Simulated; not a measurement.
## BN (P6_3/mmc): ε0 across the axis, mean against volume, fitted and tested on a withheld row

The database entry behind the starting cell differs from later determinations by our own check (about 0.3 % short, minor phase), so it need not match the best structure at ambient conditions.

System: BN (P6_3/mmc), 2 B and 2 N in the cell. From the study “Phonons of BN (P6_3/mmc) against volume”.

Method: DFT PBEsol+D3(BJ), scalar-relativistic, plane waves, PAW; PAW set soft_1. Settings shared by all rows: cutoff 420 eV, 12×12×4 k-mesh. The PAW files were made for PBE; the program adapts parts of them to the functional of the run, but their partial waves stay those of PBE, an approximation that was not tested in this session. Only the zone centre was solved, so an instability at another wavevector cannot show here.

Each row is one cell with its response, relaxed at fixed volume as far as symmetry leaves anything free; energies are extrapolated to zero smearing, and E0 is that at rest; the axis is the Cartesian z axis of the cell; shape and atoms are relaxed in each cell where symmetry leaves them free.

The table, with one value held back:

| volume (Å³/atom) | ε0 across the axis, mean |
| --- | --- |
| 7.809 | 7.2126 |
| 7.9825 | ? |
| 8.156 | 7.0272 |
| 8.3296 | 6.9292 |
| 8.5031 | 6.8363 |
| 8.5899 | 6.7899 |
| 8.6766 | 6.7433 |
| 8.8502 | 6.6501 |
| 9.0237 | 6.5575 |
| 9.1972 | 6.4654 |

Q: What ε0 across the axis, mean should the row at volume = 7.9825 Å³/atom hold? Fit a suitable law to the other rows.

**Law.** No simple law fixes how ε0 follows the volume; over a few percent its logarithm is smooth, so a cubic in u = ln(V/8.5899) is fitted. In symbols, ln ε0 = c0 + c1 u + c2 u² + c3 u³.

**Fit.** Least squares on 9 rows gives c0 = 1.91538, c1 = -0.684552, c2 = -0.47748 and c3 = 0.508196.

| volume (Å³/atom) | ln ε0 | computed | fit | computed − fit |
| --- | --- | --- | --- | --- |
| 7.809 | 1.9758 | 7.2126 | 7.21273 | -0.00013 |
| 8.156 | 1.9498 | 7.0272 | 7.02524 | 0.00196 |
| 8.3296 | 1.9357 | 6.9292 | 6.93082 | -0.00162 |
| 8.5031 | 1.9222 | 6.8363 | 6.83655 | -0.00025 |
| 8.5899 | 1.9154 | 6.7899 | 6.78952 | 0.00038 |
| 8.6766 | 1.9085 | 6.7433 | 6.74268 | 0.00062 |
| 8.8502 | 1.8946 | 6.6501 | 6.64944 | 0.00066 |
| 9.0237 | 1.8806 | 6.5575 | 6.55715 | 0.00035 |
| 9.1972 | 1.8665 | 6.4654 | 6.46595 | -0.00055 |

At u = 0 the slope d ln ε0 / d ln V is -0.685, so ε0 falls as the cell expands.

**Prediction.** At volume = 7.9825 Å³/atom, the fit gives ln ε0 = 1.9628, so the law predicts 7.11933. The computed value is 7.1204, 0.00107 above the prediction (under 0.1 % of it). The row lies between fitted rows, so this is an interpolation.

Measured cost of this study's runs, whether or not they are used above (PBEsol+D3(BJ), BN, 4 atoms, k-mesh 12×12×4, cutoff 420 eV), all on 4 threads of Arm Neoverse V2, shared host:

| run | runs | wall time |
| --- | --- | --- |
| cell relaxation | 11 | 1.4 to 3.5 s each |
| DFPT phonons and Raman tensors | 1 | 3.6 min |
| DFPT phonons | 9 | 11 to 17 s each |

[Hosts, paths, dates, database ids (printed as entryN), source tags and the programs' standing remarks are cut or masked in the printed files.]
